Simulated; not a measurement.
**LuH2 (Fm-3m): phonons and vibrational spectra**

Task: relax LuH2 (Fm-3m), then find its harmonic phonons.

Program: an electronic-structure code. Level of theory: DFT PBEsol, scalar-relativistic, plane waves, PAW; PAW set soft_1. Results are calculated unless marked as measured.

### Step 1. The structure

Symmetry: Fm-3m, No. 225, cubic system. The conventional cell has a = 5.033 Å, b = 5.033 Å, c = 5.033 Å, α = 90.00°, β = 90.00°, γ = 90.00°. Nearest to Lu lie 8 H at 2.18 Å. Nearest to H lie 4 Lu at 2.18 Å. Farther neighbours are not listed.

### Step 2. Relaxation

Harmonic phonons are second derivatives at a point where the forces vanish, and they are wanted at zero stress, so atoms and cell are relaxed first.

input.yaml

```yaml
crystal:
  lattice:
    - [0.0, 2.5165, 2.5165]
    - [2.5165, 0.0, 2.5165]
    - [2.5165, 2.5165, 0.0]
  atoms:
    - { symbol: Lu, position: [0.0, 0.0, 0.0] }
    - { symbol: H, position: [0.25, 0.25, 0.25] }
    - { symbol: H, position: [0.75, 0.75, 0.75] }
kpoints:
  mp_grid: { grid: [14, 14, 14] }
hamiltonian:
  xc: pbesol
  pseudopotentials: { kind: paw, paw: { folder: soft_1 }, xc_functional: pbe }
scf:
  occupations: { method: gaussian, width: 0.1 }
output:
  forces: true
  stress: true
  eigenvalues: true
  write_density: true
  write_potential: true
  elf: true
  volumetric_format: npy
relax:
  adjacent_minimum: "off"
  f_tol: 0.005
  max_steps: 80
  cell: { stress_tol: 0.05 }
```

On the command line:

```console
$ dft run input.yaml --threads 4 --pin off --max-ram 10240MiB --backend cpu --events-out ev --progress --plain --runs-dir out
```

Numbers of over 12 decimals in the logs are rounded to 6 here.

Output:

```text
Engine: dft, aarch64-unknown-linux-gnu
Pseudopotentials: kind: paw
Pseudopotential: Lu, paw, valence charge 25, recommended cutoff 420 eV (normal), soft_1/Lu.paw
Pseudopotential: H, paw, valence charge 1, recommended cutoff 420 eV (normal), soft_1/H.paw
Functional definition: PBEsol
  exchange = pbesol_x
  correlation = pbesol_c
Crystal: 3 atoms, lattice volume = 31.873 Å³
Basis set: ecut = 420 eV, 609 PW (Γ), exchange–correlation on 48×48×48 points (8 copies of the dense FFT grid, shifted against one another)
Bands: 18, of which v1, the nominal top of the filled ones, is band 14 counted from 1 (13 counted from 0)
Symmetry: 48 space group operations
Space group: Fm-3m (ITA 225), of the structure as read, at distance tolerance 3.2e-5 Å
k-points: 104 of 2744
Non-local potential: Lu, projectors of the file, l = 0: 3, l = 1: 2, l = 2: 2, l = 3: 3
Non-local potential: H, projectors of the file, l = 0: 2, l = 1: 1
PAW form: soft (Blöchl's): semilocal exchange-correlation on the pseudo side does not see the compensation charge
PAW frozen core: Lu, regenerated for the run's functional, and the local potential with it (the file was generated under x = pbe(κ = 0.804, μ = 0.219515), c = pbe(β = 0.066725))
PAW one-centre angular grid: Lu, 590 points (default); XC on 64 Gauss nodes
PAW one-centre angular grid: H, 110 points (default); XC on 64 Gauss nodes
Initial density: superposition of atomic densities (chi_scale 0.1, normalization cell, long waves kept (reshape's long-wave potential 0.00 eV rms))
Initial wavefunctions: pseudopotential atomic-orbital guess
Functional: x = pbesol(κ = 0.804, μ = 0.123457), c = pbesol(β = 0.046)
SCF iter   1: F=—  HF=-14646.277419 eV  |F-HF|=—  |Δ(HF+E_count)|=         —  Δρ=8.61e-2  dr2=1.98e0  ethr=3.10e-3  ⟨swp⟩=5.4  Hψ=10978  notcnv=0
preconditioner: auto → Kerker (q_TF=auto, 2.654 Å⁻¹)  [metal: Δε(μ)=0.056 eV  Ē_g=13.057 eV  σ=0.100 eV  W_gap=0.30  n_scr=14 (ndim 8)  ℏωp=32.9 eV  f_vac=0.000  D(μ)=0.64/eV (n_scr^D=0)]
SCF iter   2: F=—  HF=-14645.814831 eV  |F-HF|=—  |Δ(HF+E_count)|=   4.63e-1  Δρ=3.79e-2  dr2=4.51e-1  ethr=3.10e-3  ⟨swp⟩=3.5  Hψ=5445  notcnv=0  defer=43
SCF iter   3: F=—  HF=-14645.645876 eV  |F-HF|=—  |Δ(HF+E_count)|=   1.69e-1  Δρ=2.67e-2  dr2=2.44e-1  ethr=1.67e-3  ⟨swp⟩=3.7  Hψ=5234  notcnv=0  defer=43
SCF iter   4: F=—  HF=-14645.542966 eV  |F-HF|=—  |Δ(HF+E_count)|=   1.03e-1  Δρ=8.16e-3  dr2=1.17e-2  ethr=9.04e-4  ⟨swp⟩=3.1  Hψ=5075  notcnv=0  defer=43
SCF iter   5: F=—  HF=-14645.551697 eV  |F-HF|=—  |Δ(HF+E_count)|=   8.73e-3  Δρ=3.17e-3  dr2=2.41e-3  ethr=4.35e-5  ⟨swp⟩=3.0  Hψ=6226  notcnv=0  defer=43
SCF iter   6: F=—  HF=-14645.549702 eV  |F-HF|=—  |Δ(HF+E_count)|=   2.00e-3  Δρ=5.10e-4  dr2=9.03e-5  ethr=8.92e-6  ⟨swp⟩=3.2  Hψ=4257  notcnv=0  defer=43
SCF iter   7: F=—  HF=-14645.549662 eV  |F-HF|=—  |Δ(HF+E_count)|=   3.96e-5  Δρ=1.91e-4  dr2=1.40e-5  ethr=3.34e-7  ⟨swp⟩=3.1  Hψ=4506  notcnv=0  defer=43
SCF iter   8: F=—  HF=-14645.549664 eV  |F-HF|=—  |Δ(HF+E_count)|=   1.84e-6  Δρ=5.62e-5  dr2=1.16e-6  ethr=5.20e-8  ⟨swp⟩=2.3  Hψ=3380  notcnv=0  defer=43
SCF iter   9: F=-14645.549664 eV  HF=-14645.549664 eV  |F-HF|=6.53e-8  |Δ(HF+E_count)|=   8.99e-8  Δρ=1.16e-5  dr2=2.55e-8  ethr=3.70e-10  ⟨swp⟩=15.9  Hψ=21750  notcnv=0
SCF 1 converged in 9 iterations: F = -14645.549664 eV  dr2 = 2.55e-8
  greatest PAW one-centre occupation: 0.998 electrons in one spin orbital (limit 2), on the Lu atom at site 0 (counted from 0), in its partial waves of l = 0
relax step   1: F+E_penalty+E_count = -14645.54966371 eV  Δ(F+E_penalty+E_count) = +0.000e0 eV  max|allowed force component| = 3.614e-20 eV/Å  Δτ_max = 0.0000 Å  P = -4.073 GPa  Ω = 31.873 Å³  (9 SCF iters, dr2 threshold 1.00e-7 eV, accepted)
Crystal: 3 atoms, lattice volume = 27.865 Å³
Basis set: ecut = 420 eV, 537 PW (Γ), exchange–correlation on 48×48×48 points (8 copies of the dense FFT grid, shifted against one another)
Initial density: handed on by an earlier stage of this run
Initial wavefunctions: those handed on with the density
iter 1 solved again at ethr=2.25e-4 eV; its pass at ethr=3.10e-3 eV (dr2=6.08e-2 eV) is discarded
SCF iter   1: F=—  HF=-14645.516634 eV  |F-HF|=—  |Δ(HF+E_count)|=         —  Δρ=1.69e-2  dr2=5.96e-2  ethr=2.25e-4  ⟨swp⟩=1.7  Hψ=16014  notcnv=0
preconditioner: auto → Kerker (q_TF=auto, 2.714 Å⁻¹)  [metal: Δε(μ)=0.063 eV  Ē_g=14.427 eV  σ=0.100 eV  W_gap=0.34  n_scr=14 (ndim 8)  ℏωp=35.2 eV  f_vac=0.000  D(μ)=0.67/eV (n_scr^D=0)]
SCF iter   2: F=—  HF=-14645.501764 eV  |F-HF|=—  |Δ(HF+E_count)|=   1.49e-2  Δρ=7.16e-3  dr2=1.28e-2  ethr=2.21e-4  ⟨swp⟩=4.0  Hψ=4889  notcnv=0
SCF iter   3: F=—  HF=-14645.496128 eV  |F-HF|=—  |Δ(HF+E_count)|=   5.64e-3  Δρ=5.67e-3  dr2=8.02e-3  ethr=4.76e-5  ⟨swp⟩=2.9  Hψ=4912  notcnv=0  defer=30
SCF iter   4: F=—  HF=-14645.492569 eV  |F-HF|=—  |Δ(HF+E_count)|=   3.56e-3  Δρ=1.57e-3  dr2=4.94e-4  ethr=2.97e-5  ⟨swp⟩=3.2  Hψ=4306  notcnv=0  defer=37
SCF iter   5: F=—  HF=-14645.492666 eV  |F-HF|=—  |Δ(HF+E_count)|=   9.63e-5  Δρ=4.66e-4  dr2=4.03e-5  ethr=1.83e-6  ⟨swp⟩=3.2  Hψ=4324  notcnv=0  defer=25
SCF iter   6: F=—  HF=-14645.492737 eV  |F-HF|=—  |Δ(HF+E_count)|=   7.19e-5  Δρ=1.66e-4  dr2=9.59e-6  ethr=1.49e-7  ⟨swp⟩=2.7  Hψ=3444  notcnv=0  defer=25
SCF iter   7: F=—  HF=-14645.492740 eV  |F-HF|=—  |Δ(HF+E_count)|=   2.41e-6  Δρ=4.61e-5  dr2=7.43e-7  ethr=3.55e-8  ⟨swp⟩=2.9  Hψ=3713  notcnv=0  defer=25
SCF iter   8: F=-14645.492740 eV  HF=-14645.492740 eV  |F-HF|=4.91e-9  |Δ(HF+E_count)|=   1.22e-7  Δρ=1.12e-5  dr2=2.62e-8  ethr=1.11e-9  ⟨swp⟩=16.3  Hψ=20990  notcnv=0
SCF 2 converged in 8 iterations: F = -14645.492740 eV  dr2 = 2.62e-8
  Residual-converged pass: ⟨swp⟩=1.0  Hψ=2290  notcnv=0  max |occ|·‖R‖ = 7.0e-9 eV (tolerance 1.0e-8 eV)  dr2=2.62e-8  dr2_onsite=3.45e-8  max |Δocc| = 8.9e-11
relax step   2: F+E_penalty+E_count = -14645.49273972 eV  Δ(F+E_penalty+E_count) = +5.692e-2 eV  max|allowed force component| = 2.867e-18 eV/Å  Δτ_max = 0.0000 Å  P = +10.422 GPa  Ω = 27.865 Å³  energy of the carried Pulay correction = +3.421e-3 eV  (8 SCF iters, dr2 threshold 3.00e-7 eV, rejected (line search))
Crystal: 3 atoms, lattice volume = 30.635 Å³
iter 1 solved again at ethr=1.37e-4 eV; its pass at ethr=3.10e-3 eV (dr2=3.69e-2 eV) is discarded
SCF iter   1: F=—  HF=-14645.583779 eV  |F-HF|=—  |Δ(HF+E_count)|=         —  Δρ=1.23e-2  dr2=3.69e-2  ethr=1.37e-4  ⟨swp⟩=2.0  Hψ=15392  notcnv=0
preconditioner: auto → Kerker (q_TF=auto, 2.671 Å⁻¹)  [metal: Δε(μ)=0.082 eV  Ē_g=14.561 eV  σ=0.100 eV  W_gap=0.43  n_scr=14 (ndim 8)  ℏωp=33.5 eV  f_vac=0.000  D(μ)=0.73/eV (n_scr^D=0)]
SCF iter   2: F=—  HF=-14645.574140 eV  |F-HF|=—  |Δ(HF+E_count)|=   9.64e-3  Δρ=5.34e-3  dr2=8.47e-3  ethr=1.37e-4  ⟨swp⟩=3.8  Hψ=4485  notcnv=0
SCF iter   3: F=—  HF=-14645.570673 eV  |F-HF|=—  |Δ(HF+E_count)|=   3.47e-3  Δρ=3.86e-3  dr2=4.49e-3  ethr=3.14e-5  ⟨swp⟩=2.6  Hψ=4358  notcnv=0
SCF iter   4: F=—  HF=-14645.568801 eV  |F-HF|=—  |Δ(HF+E_count)|=   1.87e-3  Δρ=1.17e-3  dr2=2.97e-4  ethr=1.66e-5  ⟨swp⟩=2.6  Hψ=3836  notcnv=0
SCF iter   5: F=—  HF=-14645.568843 eV  |F-HF|=—  |Δ(HF+E_count)|=   4.28e-5  Δρ=4.34e-4  dr2=3.35e-5  ethr=1.10e-6  ⟨swp⟩=3.0  Hψ=3875  notcnv=0  defer=5
SCF iter   6: F=—  HF=-14645.568892 eV  |F-HF|=—  |Δ(HF+E_count)|=   4.90e-5  Δρ=1.19e-4  dr2=6.15e-6  ethr=1.24e-7  ⟨swp⟩=2.4  Hψ=3282  notcnv=0  defer=10
SCF iter   7: F=—  HF=-14645.568895 eV  |F-HF|=—  |Δ(HF+E_count)|=   2.08e-6  Δρ=3.26e-5  dr2=3.39e-7  ethr=2.28e-8  ⟨swp⟩=3.5  Hψ=4266  notcnv=0  defer=10
SCF iter   8: F=—  HF=-14645.568895 eV  |F-HF|=—  |Δ(HF+E_count)|=   4.95e-7  Δρ=7.13e-6  dr2=1.38e-8  ethr=1.26e-9  ⟨swp⟩=2.3  Hψ=3243  notcnv=0  defer=10
SCF iter   9: F=—  HF=-14645.568895 eV  |F-HF|=—  |Δ(HF+E_count)|=   1.15e-9  Δρ=7.98e-7  dr2=1.36e-10  ethr=5.09e-11  ⟨swp⟩=2.1  Hψ=3205  notcnv=0  defer=10
SCF iter  10: F=-14645.568895 eV  HF=-14645.568895 eV  |F-HF|=3.64e-12  |Δ(HF+E_count)|=  1.35e-10  Δρ=1.77e-7  dr2=5.00e-12  ethr=1.00e-12  ⟨swp⟩=12.7  Hψ=15606  notcnv=0
SCF 3 converged in 10 iterations: F = -14645.568895 eV  dr2 = 5.00e-12
relax step   3: F+E_penalty+E_count = -14645.56889505 eV  Δ(F+E_penalty+E_count) = -1.923e-2 eV  max|allowed force component| = 1.440e-18 eV/Å  Δτ_max = 0.0000 Å  P = -0.530 GPa  Ω = 30.635 Å³  energy of the carried Pulay correction = +1.010e-3 eV  (10 SCF iters, accepted)
[...]
relax step   4: F+E_penalty+E_count = -14645.56930598 eV  Δ(F+E_penalty+E_count) = -4.109e-4 eV  max|allowed force component| = 9.396e-19 eV/Å  Δτ_max = 0.0000 Å  P = -0.015 GPa  Ω = 30.473 Å³  energy of the carried Pulay correction = +1.145e-3 eV  (5 SCF iters, dr2 threshold 3.00e-7 eV, accepted)
Initial wavefunctions: pseudopotential atomic-orbital guess (no wavefunctions were taken with the density)
iter 1 solved again at ethr=1.89e-8 eV; its pass at ethr=3.10e-3 eV (dr2=5.12e-6 eV) is discarded
SCF iter   1: F=—  HF=-14645.568189 eV  |F-HF|=—  |Δ(HF+E_count)|=         —  Δρ=1.02e-4  dr2=5.07e-7  ethr=1.89e-8  ⟨swp⟩=5.9  Hψ=20309  notcnv=0
preconditioner: auto → Kerker (q_TF=auto, 2.674 Å⁻¹)  [metal: Δε(μ)=0.079 eV  Ē_g=14.399 eV  σ=0.100 eV  W_gap=0.42  n_scr=14 (ndim 8)  ℏωp=33.6 eV  f_vac=0.000  D(μ)=0.71/eV (n_scr^D=0)]
SCF iter   2: F=—  HF=-14645.568194 eV  |F-HF|=—  |Δ(HF+E_count)|=   5.00e-6  Δρ=7.29e-5  dr2=5.79e-7  ethr=1.88e-9  ⟨swp⟩=3.6  Hψ=4500  notcnv=0
SCF iter   3: F=—  HF=-14645.568194 eV  |F-HF|=—  |Δ(HF+E_count)|=   2.68e-7  Δρ=2.86e-5  dr2=5.78e-8  ethr=1.88e-9  ⟨swp⟩=3.0  Hψ=3960  notcnv=0
SCF iter   4: F=—  HF=-14645.568194 eV  |F-HF|=—  |Δ(HF+E_count)|=   2.84e-8  Δρ=6.12e-6  dr2=4.28e-9  ethr=2.14e-10  ⟨swp⟩=3.3  Hψ=4393  notcnv=0
SCF iter   5: F=—  HF=-14645.568194 eV  |F-HF|=—  |Δ(HF+E_count)|=   1.62e-8  Δρ=1.79e-6  dr2=7.38e-10  ethr=1.59e-11  ⟨swp⟩=3.3  Hψ=4176  notcnv=0
SCF iter   6: F=—  HF=-14645.568194 eV  |F-HF|=—  |Δ(HF+E_count)|=  3.57e-10  Δρ=5.45e-7  dr2=1.38e-10  ethr=2.73e-12  ⟨swp⟩=2.2  Hψ=3277  notcnv=0
SCF iter   7: F=-14645.568194 eV  HF=-14645.568194 eV  |F-HF|=1.27e-11  |Δ(HF+E_count)|=  2.36e-11  Δρ=1.91e-7  dr2=1.59e-11  ethr=1.00e-12  ⟨swp⟩=9.2  Hψ=12822  notcnv=0
SCF 5 converged in 7 iterations: F = -14645.568194 eV  dr2 = 1.59e-11
relax step   5: F+E_penalty+E_count = -14645.56819415 eV  Δ(F+E_penalty+E_count) = +1.112e-3 eV  max|allowed force component| = 8.433e-19 eV/Å  Δτ_max = 0.0000 Å  P = -0.026 GPa  Ω = 30.473 Å³  stress off target by 2.61e-2 GPa  SCF on the basis re-selected at this cell (its energy is not comparable with the rows above)  (7 SCF iters)
basis re-selected at this cell: Δ(F+E_penalty+E_count) = +1.112e-3 eV, ΔP = -0.011 GPa vs the last step (what re-selecting the basis moved, of the pressure what is left beyond the Pulay correction that the steps carried, after the strain that the cell walked since its last selection, with what the two solves' SCF thresholds leave and, on support functions, any second-order correction that the steps lacked; it is no m [...]
SCF converged after 7 iterations
Free energy (F): -14645.568194 eV
Harris-Foulkes:  -14645.568194 eV  (|F-HF|=1.27e-11)
Internal energy: -14645.564645 eV  (E = F + TS)
E sigma→0 (E₀):  -14645.566420 eV
Entropy (-TS):   -0.003549 eV (-1.183 meV/atom)
Fermi energy:    13.759903 eV
--- Per-component energies (eV) ---
  E_band       = 11.193834
  E_kinetic    = 449.964459
  E_local      = -6800.049493  (includes V_loc(G=0)·N_el)
  E_nonlocal   = 684.421437
  E_hartree    = 2840.373272
  E_xc         = -226.283595
  E_vxc        = -278.198802  (∫ρ·V_xc dr)
  E_paw        = -7301.200067  (= ΣΔE_a)
  E_vpaw       = 274.311808  (= ΣTr[D̂ρ^β])
  E_aug_tail   = -0.001990  (compensation charges beyond the density's cutoff)
  E_ewald      = -4293.980553
  E_core_change = 1.191885  (= ΣΔE_core)
  E_smearing   = -0.003549  (= −TS)
  E_closure    = 0.000000  (closes the sum)
  Σ components = -14645.568194   (vs F -14645.568194, Δ=0.00e0)
--- Forces (eV/Å), atoms counted from 1 ---
  atom   1  Lu    -0.00000000     0.00000000    -0.00000000
  atom   2  H      0.00000000    -0.00000000     0.00000000
  atom   3  H      0.00000000     0.00000000    -0.00000000
  max |Σ_I F_I| component: 2.89e-19 eV/Å
--- Stress (GPa, compression-positive) ---
       -0.026125      -0.000000      -0.000000
       -0.000000      -0.026125      -0.000000
       -0.000000       0.000000      -0.026125
  P = ⅓ Tr σ = -0.0261 GPa (-0.261 kbar)
--- Band table (eV; the first three rows and the last of 104) ---
  k-point 0: bands = [... 10 lower, 9.0785, 9.0785, 13.4622, 15.1892, 15.1892, 15.1892, 18.1629, 18.1629]
  k-point 1: bands = [... 10 lower, 9.0739, 9.0786, 12.8204, 15.2608, 15.2608, 15.9790, 18.0725, 18.0725]
  k-point 2: bands = [... 10 lower, 9.0618, 9.0790, 11.8753, 15.4363, 15.4363, 17.3238, 17.8951, 17.8951]
  k-point 103: bands = [... 10 lower, 9.0416, 9.2811, 9.4944, 12.5325, 15.7834, 20.1050, 20.4831, 20.6153]
--- Relaxed structure (4 steps of the walk, 3 accepted, 1 SCFs on fresh bases) ---
  F+E_penalty+E_count = -14645.56819415 eV   max|allowed force component| = 8.433e-19 eV/Å   (the final SCF, on the basis selected at the relaxed cell)
  cell:  # Å, volume = 30.4730 Å³
    - [0, 2.479106, 2.479106]
    - [2.479106, 0, 2.479106]
    - [2.479106, 2.479106, 0]
  atoms:
    - { symbol: Lu, position: [0, 0, 0] }
    - { symbol: H, position: [0.25, 0.25, 0.25] }
    - { symbol: H, position: [0.750000, 0.750000, 0.750000] }
```

Run time: 7.2 s. Hardware: 4 threads of Arm Neoverse V1, shared host; peak memory 0.38 GiB; 26 s of CPU time.

The steps of the relaxation:

| step | energy less that of the first step (eV) | largest force component (eV/Å) | pressure (GPa) | volume (Å³) |
| --- | --- | --- | --- | --- |
| 1 | 0.0000 | 0.0000 | -4.07 | 31.87 |
| 2 | 0.0569 | 0.0000 | 10.42 | 27.87 |
| 3 | -0.0192 | 0.0000 | -0.53 | 30.63 |
| 4 | -0.0196 | 0.0000 | -0.02 | 30.47 |
| 5* | -0.0185 | 0.0000 | -0.03 | 30.47 |

Relaxation steps marked * repeat the geometry before them on a plane-wave basis chosen anew for their cell, so energy and pressure can jump there. Relaxation step 2 was tried and not accepted.

Forces are held to the 48 operations that the run works with; a distortion that breaks them can't arise in this run.

| conventional cell, symmetrised | before | after | change |
| --- | --- | --- | --- |
| a (Å) | 5.033 | 4.958 | -1.5 % |
| b (Å) | 5.033 | 4.958 | -1.5 % |
| c (Å) | 5.033 | 4.958 | -1.5 % |
| volume (Å³/atom) | 10.62 | 10.16 | -4.4 % |

The relaxed structure:

```
Lu H
1.0
     0.00000    2.47911    2.47911
     2.47911    0.00000    2.47911
     2.47911    2.47911    0.00000
Lu H
1 2
Direct
  0.00000 0.00000 0.00000
  0.25000 0.25000 0.25000
  0.75000 0.75000 0.75000
```

This step gave:

- pressure: -0.02612 GPa
- volume per atom: 10.16 Å³
- gap on the k-mesh: 0 eV

Valence density in the ac plane of a cell with a along [110], b along [-110] and c along [001] of the cube at fractional y = 0.000, with atoms of Lu and H within 0.2 Å of it. It is the smooth field of the valence electrons, not physical close to the nuclei.

Values in e/Å³, 8 rows by 16 columns, each cell a mean:
```
18  5  1  0  0  0  2 13 18  5  1  0  0  0  2 13
 1  0  0  1  1  0  0  1  1  0  0  1  1  0  0  1
 0  0  0  1  1  0  0  0  0  0  0  1  1  0  0  0
 0  0  0  0  0  0  0  0  0  0  0  0  0  0  0  0
 0  0  0  0  0  0  0  0  0  0  0  0  0  0  0  0
 0  0  0  1  1  0  0  0  0  0  0  1  1  0  0  0
 2  1  0  1  1  0  1  2  2  1  0  1  1  0  1  2
28  7  1  0  0  0  3 19 28  7  1  0  0  0  3 19
```
Columns run along a (7.0 Å), rows up along c (5.0 Å), edges of the conventional cell, whose origin can differ from the input's. Atoms in or near the plane, at fractional coordinates: Lu at (0.00, 0.00), Lu at (0.50, 0.00), H at (0.25, 0.25), H at (0.75, 0.25), H at (0.25, 0.75), H at (0.75, 0.75).

ELF in the ac plane of a cell with a along [110], b along [-110] and c along [001] of the cube at fractional y = 0.000, with atoms of Lu and H within 0.2 Å of it. It is the smooth field of the valence electrons, not physical close to the nuclei.

Values, 8 rows by 16 columns, each cell a mean:
```
0.82 0.69 0.24 0.36 0.47 0.23 0.53 0.80 0.82 0.69 0.24 0.36 0.47 0.23 0.53 0.80
0.35 0.21 0.44 0.93 0.97 0.67 0.23 0.31 0.35 0.21 0.44 0.93 0.97 0.67 0.23 0.31
0.19 0.26 0.63 0.91 0.94 0.77 0.36 0.20 0.19 0.26 0.63 0.91 0.94 0.77 0.36 0.20
0.42 0.34 0.30 0.34 0.35 0.30 0.31 0.39 0.42 0.34 0.30 0.34 0.35 0.30 0.31 0.39
0.37 0.33 0.37 0.50 0.53 0.43 0.34 0.36 0.37 0.33 0.37 0.50 0.53 0.43 0.34 0.36
0.14 0.22 0.64 0.96 0.98 0.83 0.33 0.15 0.14 0.22 0.64 0.96 0.98 0.83 0.33 0.15
0.53 0.33 0.35 0.83 0.92 0.53 0.24 0.47 0.53 0.33 0.35 0.83 0.92 0.53 0.24 0.47
0.79 0.75 0.29 0.24 0.30 0.16 0.61 0.82 0.79 0.75 0.29 0.24 0.30 0.16 0.61 0.82
```
Columns run along a (7.0 Å), rows up along c (5.0 Å), edges of the conventional cell, whose origin can differ from the input's. Atoms in or near the plane, at fractional coordinates: Lu at (0.00, 0.00), Lu at (0.50, 0.00), H at (0.25, 0.25), H at (0.75, 0.25), H at (0.25, 0.75), H at (0.75, 0.75).

Electrostatic potential energy in the ac plane of a cell with a along [110], b along [-110] and c along [001] of the cube at fractional y = 0.000, with atoms of Lu and H within 0.2 Å of it. With pseudopotentials it is smooth inside the atoms' cores, unlike the true potential.

Values in eV, 8 rows by 16 columns, each cell a mean:
```
-58 -30   2  12  13   8 -15 -51 -58 -30   2  12  13   8 -15 -51
 -3   5  11  -1  -9  10   8   0  -3   5  11  -1  -9  10   8   0
 15  15  15   5   0  13  15  15  15  15  15   5   0  13  15  15
 17  17  16  14  14  15  16  17  17  17  16  14  14  15  16  17
 17  16  16  14  14  15  16  17  17  16  16  14  14  15  16  17
 13  14  14  -1  -9  11  14  13  13  14  14  -1  -9  11  14  13
-15  -2   9   4   0  10   3 -11 -15  -2   9   4   0  10   3 -11
-67 -39   0  12  13   7 -21 -61 -67 -39   0  12  13   7 -21 -61
```
Columns run along a (7.0 Å; values clipped at the 3rd and 97th percentile), rows up along c (5.0 Å), edges of the conventional cell, whose origin can differ from the input's. Atoms in or near the plane, at fractional coordinates: Lu at (0.00, 0.00), Lu at (0.50, 0.00), H at (0.25, 0.25), H at (0.75, 0.25), H at (0.25, 0.75), H at (0.75, 0.75).

In this step the volume went from 10.62 to 10.16 Å³/atom.

### Step 3. Tight relaxation

Phonons need a cell at rest on their own settings, so the relaxation is repeated with tight tolerances on forces and stress, using the mesh and the filling of the phonon run that follows.

input.yaml

```yaml
crystal:
  lattice:
    - [0.0, 2.4791056877, 2.4791056877]
    - [2.4791056877, 0.0, 2.4791056877]
    - [2.4791056877, 2.4791056877, 0.0]
  atoms:
    - { symbol: Lu, position: [0.0, 0.0, 0.0] }
    - { symbol: H, position: [0.25, 0.25, 0.25] }
    - { symbol: H, position: [0.75, 0.75, 0.75] }
kpoints:
  mp_grid: { grid: [16, 16, 16] }
hamiltonian:
  xc: pbesol
  pseudopotentials: { kind: paw, paw: { folder: soft_1 }, xc_functional: pbe }
scf:
  occupations: { method: methfessel_paxton, width: 0.2 }
output:
  forces: true
  stress: true
  eigenvalues: true
relax:
  adjacent_minimum: "off"
  f_tol: 0.001
  max_steps: 60
  cell: { stress_tol: 0.01 }
```

Output:

```text
[...]
Crystal: 3 atoms, lattice volume = 30.473 Å³
Basis set: ecut = 420 eV, 609 PW (Γ), exchange–correlation on 48×48×48 points (8 copies of the dense FFT grid, shifted against one another)
Bands: 18, of which v1, the nominal top of the filled ones, is band 14 counted from 1 (13 counted from 0)
Symmetry: 48 space group operations
[...]
k-points: 145 of 4096
[...]
k-point 144: bands = [... 10 lower, 9.0478, 9.3875, 9.3875, 12.6438, 15.6065, 20.1141, 20.5689, 20.5689]
--- Relaxed structure (3 steps of the walk, 2 accepted, 1 SCFs on fresh bases) ---
[...]
cell:  # Å, volume = 30.4601 Å³
    - [0, 2.478757, 2.478757]
    - [2.478757, 0, 2.478757]
    - [2.478757, 2.478757, 0]
  atoms:
    - { symbol: Lu, position: [0, 0, 0] }
    - { symbol: H, position: [0.25, 0.25, 0.25] }
    - { symbol: H, position: [0.750000, 0.750000, 0.750000] }
[key lines of the parts left out:]
SCF converged after 5 iterations
Free energy (F): -14645.567907 eV
Fermi energy:    13.778815 eV
P = ⅓ Tr σ = 0.0005 GPa (0.005 kbar)
```

It took 6.9 s on 4 threads; peak memory 0.39 GiB.

Little changed from the start: no atom moved by 0.005 Å and no cell edge by 0.1 %.

Numbers from this step:

```yaml
pressure: 5.49e-4 GPa
volume_per_atom: 10.15 Å³
```

The forces vanish by symmetry and the pressure is 0.001 GPa, within the tolerances set. The cell now holds 10.15 Å³/atom.

(Part 1 of 2 ends here.)

[Logs are printed without paths, hosts, clocks, repeated set-up lines and the standing remarks that a program may print on its own settings, such as how far it seeks lower states.]

[Hosts, paths, dates, database ids (printed as entryN), source tags and the programs' standing remarks are cut or masked in the printed files.]
